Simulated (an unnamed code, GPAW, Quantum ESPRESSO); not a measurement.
# Bands by layer and vacuum level of monolayer T-MnS2

How far below the vacuum do the levels of monolayer T-MnS2 lie, and where along the normal do they sit?

Method: DFT, LDA, plane-wave PAW, default files, scalar-relativistic, in the first sound run; inputs show where later runs differ, in the unnamed code, Quantum ESPRESSO 7.5 and GPAW 26.7.0.

## 1. The starting structure

The structure is trigonal, space group R-3m (No. 166). Conventional cell: a = 3.362 Å, b = 3.362 Å, c = 19.585 Å, α = 90.00°, β = 90.00°, γ = 120.00°. Nearest to Mn lie 6 S at 2.34 Å. Nearest to S lie 3 Mn at 2.34 Å. Farther neighbours and most contacts between anions are not listed.

Structure file:

```cif
data_structure
_symmetry_space_group_name_H-M 'P 1'
_symmetry_Int_Tables_number 1
_cell_length_a 6.8109
_cell_length_b 6.8109
_cell_length_c 6.8109
_cell_angle_alpha 28.579
_cell_angle_beta 28.579
_cell_angle_gamma 28.579
_cell_volume 63.91
loop_
_atom_site_label
_atom_site_type_symbol
_atom_site_fract_x
_atom_site_fract_y
_atom_site_fract_z
_atom_site_occupancy
Mn1 Mn 0.00000 0.00000 0.00000 1
S2 S 0.40007 0.40007 0.40007 1
S3 S 0.59993 0.59993 0.59993 1
```

## 2. The crystal that the slab is cut from

The crystal itself, as given and without relaxation, is the reference for what the surface changes.

The input, input.yaml:

```yaml
crystal:
  lattice:
    - [1.6810790954, 0.9705714683, 6.5283768419]
    - [-1.6810790954, 0.9705714683, 6.5283768419]
    - [0.0, -1.9411429365, 6.5283768419]
  atoms:
    - { symbol: Mn, position: [0.0, 0.0, 0.0], spin: 4.0 }
    - { symbol: S, position: [0.4000709, 0.4000709, 0.4000709] }
    - { symbol: S, position: [0.5999291, 0.5999291, 0.5999291] }
magnetization:
  spin_polarized: true
kpoints:
  mp_grid: { grid: [14, 14, 14] }
scf:
  occupations: { method: fermi_dirac, width: 0.05 }
  n_extra_bands: 12
hamiltonian:
  xc: lda
  pseudopotentials: { kind: paw }
output:
  forces: true
  stress: true
  efg: { contact_densities: true }
  dos:
    projected: true
    de: 0.05
    e_range: [-30, 12]
    nscf_kmesh: { grid: [20, 20, 20] }
```

Run with:

```
$ dft run input.yaml --threads 8 --pin off --max-ram 14336MiB --backend cpu --events-out ev --progress --plain --runs-dir out
```

Numbers of over 12 decimals in the logs are rounded to 6 here.

The program printed:

```text
basis.fft_grid_basis auto: the FFT boxes are laid along the combinations [[1, 0, -1], [0, 1, -1], [0, 0, 1]] of the cell's own vectors, 3.362, 3.362 and 6.811 Å long. The dense box has 24×24×48 points. Along the cell's own vectors, as sized, it would have 48×48×48, 4.00 times as many. Of the 12 symmetry operations that the crystal satisfies within crystal.symmetry.tolerance (time reversal apart; of a slab, those that [...]
scf.n_extra_bands = 12 over 14 filled bands (N_el = 27.0): the run solves 26 bands
Engine: dft, aarch64-unknown-linux-gnu
Pseudopotentials: kind: paw
Pseudopotential: Mn, paw, valence charge 15, recommended cutoff 420 eV (normal), Mn.paw
Pseudopotential: S, paw, valence charge 6, recommended cutoff 420 eV (normal), S.paw
Functional definition: SPW92
  exchange = slater_x
  correlation = pw_c
Crystal: 3 atoms, lattice volume = 63.910 Å³
Basis set: ecut = 420 eV, 1251 PW (Γ), FFT grids on a1−a3, a2−a3, a3
Bands: 26, of which v1, the nominal top of the filled ones, is band 14 counted from 1 (13 counted from 0)
Symmetry: 12 space group operations
Space group: R-3m (ITA 166), of the structure as read, at distance tolerance 4.0e-5 Å
Magnetic group: BNS 166.97 (UNI 1327), of the structure as read, at distance tolerance 4.0e-5 Å
k-points: 288 of 2744
Non-local potential: Mn, projectors of the file, l = 0: 3, l = 1: 2, l = 2: 3, l = 3: 1
Non-local potential: S, projectors of the file, l = 0: 2, l = 1: 2, l = 2: 2
PAW form: soft (Blöchl's): semilocal exchange-correlation on the pseudo side does not see the compensation charge
PAW frozen core: Mn, regenerated for the run's functional, and the local potential with it (the file was generated under x = pbe(κ = 0.804, μ = 0.219515), c = pbe(β = 0.066725))
PAW frozen core: S, regenerated for the run's functional, and the local potential with it (the file was generated under x = pbe(κ = 0.804, μ = 0.219515), c = pbe(β = 0.066725))
PAW one-centre angular grid: Mn, 590 points (default); XC on 64 Gauss nodes
PAW one-centre angular grid: S, 110 points (default); XC on 64 Gauss nodes
Initial density: superposition of atomic densities (chi_scale 0.1, normalization cell, long waves kept (reshape's long-wave potential 0.10 eV rms))
Starting moments: Σ|m| = 4 μB on 1 of 3 sites
Initial wavefunctions: pseudopotential atomic-orbital guess
Functional: x = slater, c = lda
SCF iter   1: F=—  HF=-5582.250464 eV  |F-HF|=—  |Δ(HF+E_count)|=         —  Δρ=5.49e-2 (↑5.49e-2 ↓3.30e-2)  dr2=1.57e0  dr2_m=9.23e-1  M=2.999 μB ∫|m|=3.162 μB  β_m=0.30  ethr=3.10e-3  ⟨swp⟩=6.0  Hψ=75326  notcnv=0  defer=339
Mixer restart at iter 1: flushing history
preconditioner: auto → none  [insulator: Δε(μ)=0.144 eV  Ē_g=12.603 eV  σ=0.050 eV  W_gap=0.58  n_scr=16 (ndim 8)  ℏωp=20.2 eV  f_vac=0.137  D(μ)=0.12/eV (n_scr^D=0)  ε∞_Penn≈3.6]
SCF iter   2: F=—  HF=-5581.537631 eV  |F-HF|=—  |Δ(HF+E_count)|=   7.13e-1  Δρ=2.83e-2 (↑2.83e-2 ↓2.58e-2)  dr2=1.86e-1  dr2_m=3.78e-1  M=2.985 μB ∫|m|=3.168 μB  β_m=0.42  ethr=3.10e-3  ⟨swp⟩=2.5  Hψ=24927  notcnv=0  defer=2364
preconditioner: auto → Kerker (q_TF=auto, 2.363 Å⁻¹)  [metal: Δε(μ)=0.065 eV  Ē_g=12.444 eV  σ=0.050 eV  W_gap=0.29  n_scr=16 (ndim 8)  ℏωp=20.2 eV  f_vac=0.149  D(μ)=0.42/eV (n_scr^D=2)]
spin=Collinear: Kerker preconditioning applied to the charge; magnetization (m = ρ↑ − ρ↓) channel mixes plain (no charge-response kernel on spin).
SCF iter   3: F=—  HF=-5581.638816 eV  |F-HF|=—  |Δ(HF+E_count)|=   1.01e-1  Δρ=1.51e-2 (↑1.16e-2 ↓1.51e-2)  dr2=1.12e-1  dr2_m=8.62e-2  M=2.939 μB ∫|m|=3.132 μB  β_m=0.71  ethr=6.89e-4  ⟨swp⟩=3.0  Hψ=23987  notcnv=0  defer=2364
SCF iter   4: F=—  HF=-5581.701517 eV  |F-HF|=—  |Δ(HF+E_count)|=   6.27e-2  Δρ=3.67e-3 (↑2.74e-3 ↓3.67e-3)  dr2=3.36e-2  dr2_m=1.84e-4  M=2.897 μB ∫|m|=3.080 μB  β_m=0.68  ethr=4.17e-4  ⟨swp⟩=2.7  Hψ=26148  notcnv=0  defer=2352
SCF iter   5: F=—  HF=-5581.696513 eV  |F-HF|=—  |Δ(HF+E_count)|=   5.00e-3  Δρ=1.79e-3 (↑1.79e-3 ↓1.69e-3)  dr2=4.60e-3  dr2_m=1.25e-4  M=2.911 μB ∫|m|=3.077 μB  β_m=0.72  ethr=1.24e-4  ⟨swp⟩=2.6  Hψ=25986  notcnv=0  defer=2352
SCF iter   6: F=—  HF=-5581.697102 eV  |F-HF|=—  |Δ(HF+E_count)|=   5.88e-4  Δρ=6.17e-4 (↑5.62e-4 ↓6.17e-4)  dr2=1.25e-3  dr2_m=9.53e-6  M=2.915 μB ∫|m|=3.081 μB  β_m=0.86  ethr=1.70e-5  ⟨swp⟩=2.5  Hψ=25349  notcnv=0  defer=2353
SCF iter   7: F=—  HF=-5581.697202 eV  |F-HF|=—  |Δ(HF+E_count)|=   1.00e-4  Δρ=2.74e-4 (↑1.94e-4 ↓2.74e-4)  dr2=2.14e-4  dr2_m=2.55e-6  M=2.917 μB ∫|m|=3.083 μB  β_m=0.93  ethr=4.62e-6  ⟨swp⟩=1.0  Hψ=14985  notcnv=0  defer=2357
SCF iter   8: F=—  HF=-5581.697204 eV  |F-HF|=—  |Δ(HF+E_count)|=   2.29e-6  Δρ=3.31e-4 (↑2.46e-4 ↓3.31e-4)  dr2=2.19e-4  dr2_m=1.94e-6  M=2.915 μB ∫|m|=3.082 μB  β_m=0.96  ethr=7.91e-7  ⟨swp⟩=2.7  Hψ=22840  notcnv=0  defer=2355
SCF iter   9: F=—  HF=-5581.697198 eV  |F-HF|=—  |Δ(HF+E_count)|=   6.06e-6  Δρ=5.09e-5 (↑5.09e-5 ↓3.77e-5)  dr2=6.17e-6  dr2_m=5.52e-8  M=2.917 μB ∫|m|=3.083 μB  β_m=0.97  ethr=7.91e-7  ⟨swp⟩=1.2  Hψ=15961  notcnv=0  defer=2348
SCF iter  10: F=—  HF=-5581.697201 eV  |F-HF|=—  |Δ(HF+E_count)|=   2.74e-6  Δρ=1.88e-5 (↑1.88e-5 ↓1.37e-5)  dr2=1.05e-6  dr2_m=7.59e-9  M=2.917 μB ∫|m|=3.083 μB  β_m=0.99  ethr=2.28e-8  ⟨swp⟩=2.3  Hψ=21106  notcnv=0  defer=2348
SCF iter  11: F=—  HF=-5581.697201 eV  |F-HF|=—  |Δ(HF+E_count)|=   4.44e-7  Δρ=6.75e-6 (↑6.75e-6 ↓3.85e-6)  dr2=7.38e-8  dr2_m=1.54e-9  M=2.917 μB ∫|m|=3.082 μB  β_m=0.99  ethr=3.88e-9  ⟨swp⟩=2.2  Hψ=18838  notcnv=0  defer=2348
SCF iter  12: F=-5581.697201 eV  HF=-5581.697201 eV  |F-HF|=5.57e-8  |Δ(HF+E_count)|=   2.20e-8  Δρ=5.36e-6 (↑3.20e-6 ↓5.36e-6)  dr2=6.12e-8  dr2_m=8.97e-10  M=2.917 μB ∫|m|=3.082 μB  ethr=2.73e-10  ⟨swp⟩=9.3  Hψ=73474  notcnv=0
SCF 1 converged in 12 iterations: F = -5581.697201 eV  dr2 = 6.12e-8
  greatest PAW one-centre occupation: 1.001 electrons in one spin orbital (limit 2), on the Mn atom at site 0 (counted from 0), in its partial waves of l = 1
NSCF: frozen V_eff on 781 k-points
SCF converged after 12 iterations
Magnetization: 2.9166 μB (14.9583 up, 12.0417 down)
Absolute magnetization: 3.0825 μB (∫|ρ↑−ρ↓|, with the PAW one-centre terms)
Spin contamination: 0.0992 ħ² per cell (⟨S²⟩ above its minimum at these occupations)
Per-site moments (μB) at R_I (Å): [(2.695822, 0.965325), (-0.011823, 0.965325), (-0.011823, 0.965325)]
Free energy (F): -5581.697201 eV
Harris-Foulkes:  -5581.697201 eV  (|F-HF|=5.57e-8)
Internal energy: -5581.688647 eV  (E = F + TS)
E sigma→0 (E₀):  -5581.692924 eV
Entropy (-TS):   -0.008554 eV (-2.851 meV/atom)
Fermi energy:    5.642163 eV
--- Per-component energies (eV) ---
  E_band       = -387.850424
  E_kinetic    = 514.906443
  E_local      = -4059.352016  (includes V_loc(G=0)·N_el)
  E_nonlocal   = 304.422081
  E_hartree    = 1739.125960
  E_xc         = -304.054076
  E_vxc        = -318.991802  (∫ρ·V_xc dr)
  E_paw        = -2378.701486  (= ΣΔE_a)
  E_vpaw       = -307.105492  (= ΣTr[D̂ρ^β])
  E_aug_tail   = -0.000007  (compensation charges beyond the density's cutoff)
  E_ewald      = -1398.725894
  E_core_change = 0.690348  (= ΣΔE_core)
  E_smearing   = -0.008554  (= −TS)
  E_closure    = -0.000000  (closes the sum)
  Σ components = -5581.697201   (vs F -5581.697201, Δ=0.00e0)
--- Forces (eV/Å), atoms counted from 1 ---
  atom   1  Mn     0.00000000     0.00000000     0.00000000
  atom   2  S      0.00000000    -0.00000000    -0.55601782
  atom   3  S      0.00000000     0.00000000     0.55601782
  max |Σ_I F_I| component: 6.57e-32 eV/Å
--- Stress (GPa, compression-positive) ---
       -7.618788       0.000000       0.000000
        0.000000      -7.618788       0.000000
        0.000000       0.000000      -4.617066
  P = ⅓ Tr σ = -6.6182 GPa (-66.182 kbar)
--- PAW observables at the nuclei: V_zz in 10²¹ V/m², potentials from the cell's mean, atoms counted from 1 ---
  atom   1  Mn V_zz =    -0.292042   η = 0.0000   by run symmetry: allowed
            electrostatic potential = -3024.223560 V   contact ρ = 87281.143637 e/Å³   contact ρ_s (e/Å³): all electrons -0.301601, valence +5.835921
  atom   2  S  V_zz =    -3.546405   η = 0.0000   by run symmetry: allowed
            electrostatic potential = -1631.539704 V   contact ρ = 19608.025805 e/Å³   contact ρ_s (e/Å³): all electrons +0.468366, valence +0.443587
  atom   3  S  V_zz =    -3.546405   η = 0.0000   by run symmetry: allowed
            electrostatic potential = -1631.539704 V   contact ρ = 19608.025805 e/Å³   contact ρ_s (e/Å³): all electrons +0.468366, valence +0.443587
--- Band table (eV; the first three rows and the last of 576) ---
  k-point 0 ↑: bands = [... 10 lower, 3.2019, 4.0728, 5.0192, 5.6720, 5.6720, 7.8068, 7.8068, 11.2872, ... 8 higher]
  k-point 1 ↑: bands = [... 10 lower, 3.1570, 4.0195, 5.1015, 5.4707, 5.6507, 7.5186, 7.7443, 11.4811, ... 8 higher]
  k-point 2 ↑: bands = [... 10 lower, 3.0499, 3.8648, 5.0329, 5.3065, 5.5566, 6.9443, 7.6100, 11.8757, ... 8 higher]
  k-point 287 ↓: bands = [... 10 lower, 5.6774, 5.6774, 5.7644, 5.7644, 6.6414, 8.7995, 8.7995, 11.7648, ... 8 higher]
```

The job ended after 32 s (8 threads of Arm Neoverse N1, shared host; peak memory 1.3 GiB).

Reading the cycles: dr2 is the Hartree energy of the density residual (eV), the measure of convergence; HF is the Harris–Foulkes estimate of the energy, which meets the free energy F at convergence.

This step gave:

- free energy: -5581.6972 eV
- energy at zero smearing: -5581.6929 eV
- smearing term TS: 0.008554 eV
- Fermi energy: 5.642 eV
- magnetization: 2.917 μB
- absolute magnetization: 3.082 μB
- site moments: 2.696, -0.01182, -0.01182 μB
- symmetry operations: 12
- pressure: -6.618 GPa
- zero of energy: Fermi level
- share of occupied states in no projected shell: 0.0101 of the occupied states in the window
- DOS at the Fermi level: 1.033 states/eV/cell

Recipe: projected DOS times atomic cross section and asymmetry factor (linear light, 54.7° from the polarisation), occupied states only, Fermi edge at 300 K, a Lorentzian width of 0.2 eV growing by 0.08 eV per eV of binding energy, and a resolution of 0.3 eV. Curves are cut 10 eV under the photon energy, above any shell that the free atom's threshold puts out of reach, or at the lower edge of the window: 11 eV at 21.2 eV, 15.7 eV at 40.8 eV, 15.7 eV at 1486.7 eV, 15.7 eV at 5414.7 eV and 15.7 eV at 9251.7 eV. Matrix elements of the solid and inelastic losses aren't modelled, nor non-dipole terms, which matter above 3 keV.

Share of each shell in the spectrum's area (%), by photon energy:

```
shell  21.2 eV  40.8 eV  1486.7 eV  5414.7 eV  9251.7 eV
Mn 4s      0.1      0.3        2.1        4.8        5.9
Mn 3d     40.0     82.2       20.9        4.4        2.0
 S 3s      0.0      6.8       47.1       75.8       82.1
 S 3p     59.8     10.7       29.7       14.9        9.8
```

Cross sections used, in Mb an electron:

```csv
shell,21.2 eV,40.8 eV,1486.7 eV,5414.7 eV,9251.7 eV
Mn 4s,0.060,0.059,3.0e-4,1.8e-5,4.9e-6
Mn 3d,1.2,1.7,2.8e-4,1.6e-6,1.6e-7
S 3s,-,0.21,9.8e-4,4.3e-5,1.0e-5
S 3p,1.1,0.14,2.5e-4,3.5e-6,5.0e-7
```

This run is spin-polarised, with a net moment of 2.92 μB a cell. At the Fermi level the DOS is 1.03 states/eV a cell, and on the broadened curves S 3p holds 52 % of the total there.

## 3. Relaxation

System of this step: MnS2. The cell holds 3 atoms: 2 S and 1 Mn. Its edges and angles: a = 3.362 Å, b = 3.362 Å, c = 17.614 Å, α = 90.0°, β = 90.0°, γ = 120.0°. It derives from MnS2. How the cell was made: sheets cut from a layered crystal; 1 sheet. Regions: L1, 1 atom (1 S); L2, 1 atom (1 Mn); L3, 1 atom (1 S). Vacuum lies along c.

The cut or typed positions aren't at rest, and spectra shift with geometry, so the relaxation comes first. A dispersion term is on. Its parameters are those fitted for PBE, a rough choice beside LDA, which binds strongly by itself.

The input, input.yaml:

```yaml
crystal:
  lattice:
    - [3.362158191, 0.0, 0.0]
    - [-1.681079095, 2.911714405, 0.0]
    - [0.0, 0.0, 17.6141279083]
  atoms:
    - { symbol: S, position: [0.0, 0.0, 0.574205431] }
    - { symbol: Mn, position: [0.666666667, 0.333333333, 0.5], spin: 4.0 }
    - { symbol: S, position: [0.333333333, 0.666666667, 0.425794569] }
magnetization:
  spin_polarized: true
kpoints:
  mp_grid: { grid: [12, 12, 1] }
scf:
  occupations: { method: fermi_dirac, width: 0.05 }
  n_extra_bands: 8
hamiltonian:
  xc: lda
  pseudopotentials: { kind: paw }
  dispersion: d3bj
output:
  forces: true
  write_potential: true
  volumetric_format: []
relax:
  f_tol: 0.03
  max_steps: 45
```

The program printed:

```text
Warning: the engine holds no damping parameters fitted to this dispersion correction and functional, so the run takes those fitted to pbe (hamiltonian.dispersion, under Limitations)
[...]
Crystal: 3 atoms, lattice volume = 172.436 Å³
Basis set: ecut = 420 eV, 3383 PW (Γ)
Bands: 22, of which v1, the nominal top of the filled ones, is band 14 counted from 1 (13 counted from 0)
Symmetry: 12 space group operations
[...]
k-points: 19 of 144
[...]
Starting moments: Σ|m| = 4 μB on 1 of 3 sites
[...]
SCF iter   1: F=—  HF=-5582.600675 eV  |F-HF|=—  |Δ(HF+E_count)|=         —  Δρ=3.27e-2 (↑3.27e-2 ↓1.43e-2)  dr2=2.12e0  dr2_m=4.79e-1  M=3.000 μB ∫|m|=3.605 μB  β_m=0.30  ethr=3.10e-3  ⟨swp⟩=10.7  Hψ=5714  notcnv=0  defer=6
[...]
SCF iter  12: F=-5582.275103 eV  HF=-5582.275103 eV  |F-HF|=5.77e-9  |Δ(HF+E_count)|=   1.22e-9  Δρ=1.04e-6 (↑6.12e-7 ↓1.04e-6)  dr2=6.20e-9  dr2_m=9.61e-11  M=2.917 μB ∫|m|=3.085 μB  ethr=7.97e-11  ⟨swp⟩=6.9  Hψ=4199  notcnv=0
SCF 1 converged in 12 iterations: F = -5582.275103 eV  dr2 = 6.20e-9
[...]
relax step   1: F+E_penalty+E_count = -5582.27510270 eV  Δ(F+E_penalty+E_count) = +0.000e0 eV  max|allowed force component| = 6.768e-1 eV/Å  Δτ_max = 0.0000 Å  (12 SCF iters, dr2 threshold 2.25e-5 eV, accepted)
[...]
Starting moments: Σ|m| = 4 μB on 1 of 3 sites; this step starts from the density that it was given
[...]
iter 1 solved again at ethr=1.93e-5 eV; its pass at ethr=3.10e-3 eV (dr2=5.20e-3 eV) is discarded
SCF iter   1: F=—  HF=-5582.316786 eV  |F-HF|=—  |Δ(HF+E_count)|=         —  Δρ=1.66e-3 (↑1.66e-3 ↓9.66e-4)  dr2=5.68e-3  dr2_m=1.14e-3  M=2.955 μB ∫|m|=3.094 μB  β_m=0.30  ethr=1.93e-5  ⟨swp⟩=3.4  Hψ=3884  notcnv=0  defer=65
[...]
spin=Collinear: LDOS preconditioning applied to the charge; magnetization (m = ρ↑ − ρ↓) channel mixes plain (no charge-response kernel on spin).
SCF iter   2: F=—  HF=-5582.315578 eV  |F-HF|=—  |Δ(HF+E_count)|=   1.21e-3  Δρ=1.01e-3 (↑1.01e-3 ↓6.14e-4)  dr2=1.27e-3  dr2_m=6.16e-4  M=2.952 μB ∫|m|=3.090 μB  β_m=0.48  ethr=1.93e-5  ⟨swp⟩=2.3  Hψ=1047  notcnv=0  defer=66
[...]
SCF iter   6: F=-5582.316476 eV  HF=-5582.316477 eV  |F-HF|=6.57e-7  |Δ(HF+E_count)|=   4.86e-6  Δρ=1.49e-5 (↑1.49e-5 ↓1.03e-5)  dr2=9.26e-7  dr2_m=2.97e-8  M=2.949 μB ∫|m|=3.080 μB  ethr=7.54e-8  ⟨swp⟩=10.1  Hψ=5980  notcnv=0
SCF 2 converged in 6 iterations: F = -5582.316476 eV  dr2 = 9.26e-7
relax step   2: F+E_penalty+E_count = -5582.31647630 eV  Δ(F+E_penalty+E_count) = -4.137e-2 eV  max|allowed force component| = 1.296e-1 eV/Å  Δτ_max = 0.0509 Å  (6 SCF iters, dr2 threshold 2.86e-5 eV, accepted)
SCF iter   1: F=—  HF=-5582.318031 eV  |F-HF|=—  |Δ(HF+E_count)|=         —  Δρ=4.33e-4 (↑4.33e-4 ↓2.87e-4)  dr2=5.65e-4  dr2_m=5.62e-5  M=2.958 μB ∫|m|=3.085 μB  β_m=0.65  ethr=1.09e-5  ⟨swp⟩=4.0  Hψ=2486  notcnv=0  defer=66
[...]
SCF iter   6: F=-5582.317986 eV  HF=-5582.317986 eV  |F-HF|=1.93e-8  |Δ(HF+E_count)|=   1.29e-6  Δρ=5.12e-6 (↑5.12e-6 ↓2.07e-6)  dr2=2.44e-8  dr2_m=1.56e-8  M=2.955 μB ∫|m|=3.080 μB  ethr=3.56e-9  ⟨swp⟩=8.8  Hψ=5651  notcnv=0
SCF 3 converged in 6 iterations: F = -5582.317986 eV  dr2 = 2.44e-8
relax step   3: F+E_penalty+E_count = -5582.31798559 eV  Δ(F+E_penalty+E_count) = -1.509e-3 eV  max|allowed force component| = 1.193e-4 eV/Å  Δτ_max = 0.0116 Å  (6 SCF iters, dr2 threshold 1.05e-6 eV, accepted)
[...]
SCF iter   3: F=-5582.317986 eV  HF=-5582.317986 eV  |F-HF|=1.16e-8  |Δ(HF+E_count)|=   4.67e-9  Δρ=2.64e-6 (↑4.32e-7 ↓2.64e-6)  dr2=1.42e-8  dr2_m=3.22e-9  M=2.955 μB ∫|m|=3.080 μB  ethr=2.94e-11  ⟨swp⟩=6.8  Hψ=4744  notcnv=0
SCF 4 converged in 3 iterations: F = -5582.317986 eV  dr2 = 1.42e-8
relax step   4: F+E_penalty+E_count = -5582.31798560 eV  Δ(F+E_penalty+E_count) = -4.149e-9 eV  max|allowed force component| = 1.666e-4 eV/Å  Δτ_max = 0.0000 Å  (3 SCF iters, accepted)
NSCF: frozen V_eff on 19 k-points
the band table was solved once a step of the walk had ended and its energy, with any forces and stress, was formed, with the checks that follow a solve (6605 applications of the Hamiltonian). They found nothing against the state; the energy, forces and stress were not computed again (output.eigenvalues in the input reference)
WARN: The output density's exchange-correlation potential varies sharply where the density is thin. Do not read a vacuum level from v_tot or v_xc, or from such a field of the output density. On a cell that repeats whose density bears no net charge and no dipole along the vacuum's axis use v_es (v_loc + v_h of the components); under efield.dipole_correction with no amplitude use v_es + v_field, which holds any externa [...]
SCF converged after 3 iterations
Magnetization: 2.9555 μB (14.9777 up, 12.0223 down)
Absolute magnetization: 3.0797 μB (∫|ρ↑−ρ↓|, with the PAW one-centre terms)
[...]
Per-site moments (μB) at R_I (Å): [(0.00955748, 0.951160), (2.652420, 0.951160), (0.00955748, 0.951160)]
Free energy (F): -5582.317986 eV
[...]
Internal energy: -5582.311409 eV  (E = F + TS)
E sigma→0 (E₀):  -5582.314697 eV
Entropy (-TS):   -0.006576 eV (-2.192 meV/atom)
Fermi energy:    -1.733586 eV
[...]
--- Forces (eV/Å), atoms counted from 1 ---
  atom   1  S      0.00000000     0.00000000    -0.00016662
  atom   2  Mn    -0.00000000    -0.00000000     0.00000000
  atom   3  S      0.00000000     0.00000000     0.00016662
  max |Σ_I F_I| component: 9.25e-18 eV/Å
--- Band table (eV; the first three rows and the last of 38) ---
  k-point 0 ↑: bands = [... 10 lower, -4.2220, -2.9809, -2.7470, -1.7422, -1.7422, 0.5781, 0.5781, 3.6231, ... 4 higher]
  k-point 1 ↑: bands = [... 10 lower, -4.2874, -3.1031, -2.6005, -1.9469, -1.7732, 0.1808, 0.4955, 3.7729, ... 4 higher]
  k-point 2 ↑: bands = [... 10 lower, -4.4327, -3.4139, -2.3490, -2.2544, -1.9241, -0.5326, 0.3478, 4.1460, ... 4 higher]
  k-point 18 ↓: bands = [... 10 lower, -3.9729, -3.9729, -1.3339, -0.6337, -0.6337, 0.7110, 0.7110, 5.7896, ... 4 higher]
--- Relaxed structure (4 steps of the walk, 4 accepted, 0 SCFs on fresh bases) ---
  F+E_penalty+E_count = -5582.31798560 eV   max|allowed force component| = 1.666e-4 eV/Å
  atoms:
    - { symbol: S, position: [-1.4829457271356557e-18, -3.973541100051828e-19, 0.570656] }
    - { symbol: Mn, position: [0.666667, 0.333333, 0.500000] }
    - { symbol: S, position: [0.333333, 0.666667, 0.429344] }
```

Elapsed: 8.6 s, on 8 threads; peak memory 0.59 GiB; 58 s of CPU time.

Relaxation path:

```csv
step,energy less that of the first step (eV),largest force component (eV/Å)
1,0.0000,0.6768
2,-0.0414,0.1296
3,-0.0429,0.0001
4,-0.0429,0.0002
```

The run keeps the 12 symmetry operations that it works with, so distortions that break them were not tested.

The atoms that moved most (Å):

| atom | dx | dy | dz | length |
| --- | --- | --- | --- | --- |
| S3 | 0.000 | 0.000 | 0.063 | 0.063 |
| S1 | 0.000 | 0.000 | -0.063 | 0.063 |

The relaxed structure:

```xyz
3
Lattice="3.3622 0.0000 0.0000 -1.6811 2.9117 0.0000 0.0000 0.0000 17.6141" Properties=species:S:1:pos:R:3
S     0.0000    0.0000   10.0516
Mn    1.6811    0.9706    8.8071
S     0.0000    1.9411    7.5625
```

This step gave:

| Quantity | Value |
| --- | --- |
| free energy | -5582.3180 eV |
| energy at zero smearing | -5582.3147 eV |
| smearing term TS | 0.006576 eV |
| Fermi energy | -1.734 eV |
| magnetization | 2.955 μB |
| absolute magnetization | 3.080 μB |
| site moments | 0.009557, 2.652, 0.009557 μB |

The relaxation ends 14 meV an atom lower, with a largest force component of 1.7e-4 eV/Å.

(Part 1 of 8 ends here.)

[Logs are printed without paths, hosts, clocks, repeated set-up lines and the standing remarks that a program may print on its own settings, such as how far it seeks lower states.]

[Hosts, paths, dates, database ids (printed as entryN), source tags and the programs' standing remarks are cut or masked in the printed files.]

[Maps of the electrostatic potential energy from the unnamed code leave out the sawtooth potential of an applied field or a dipole correction, so their vacuum need not be flat; work functions include it.]
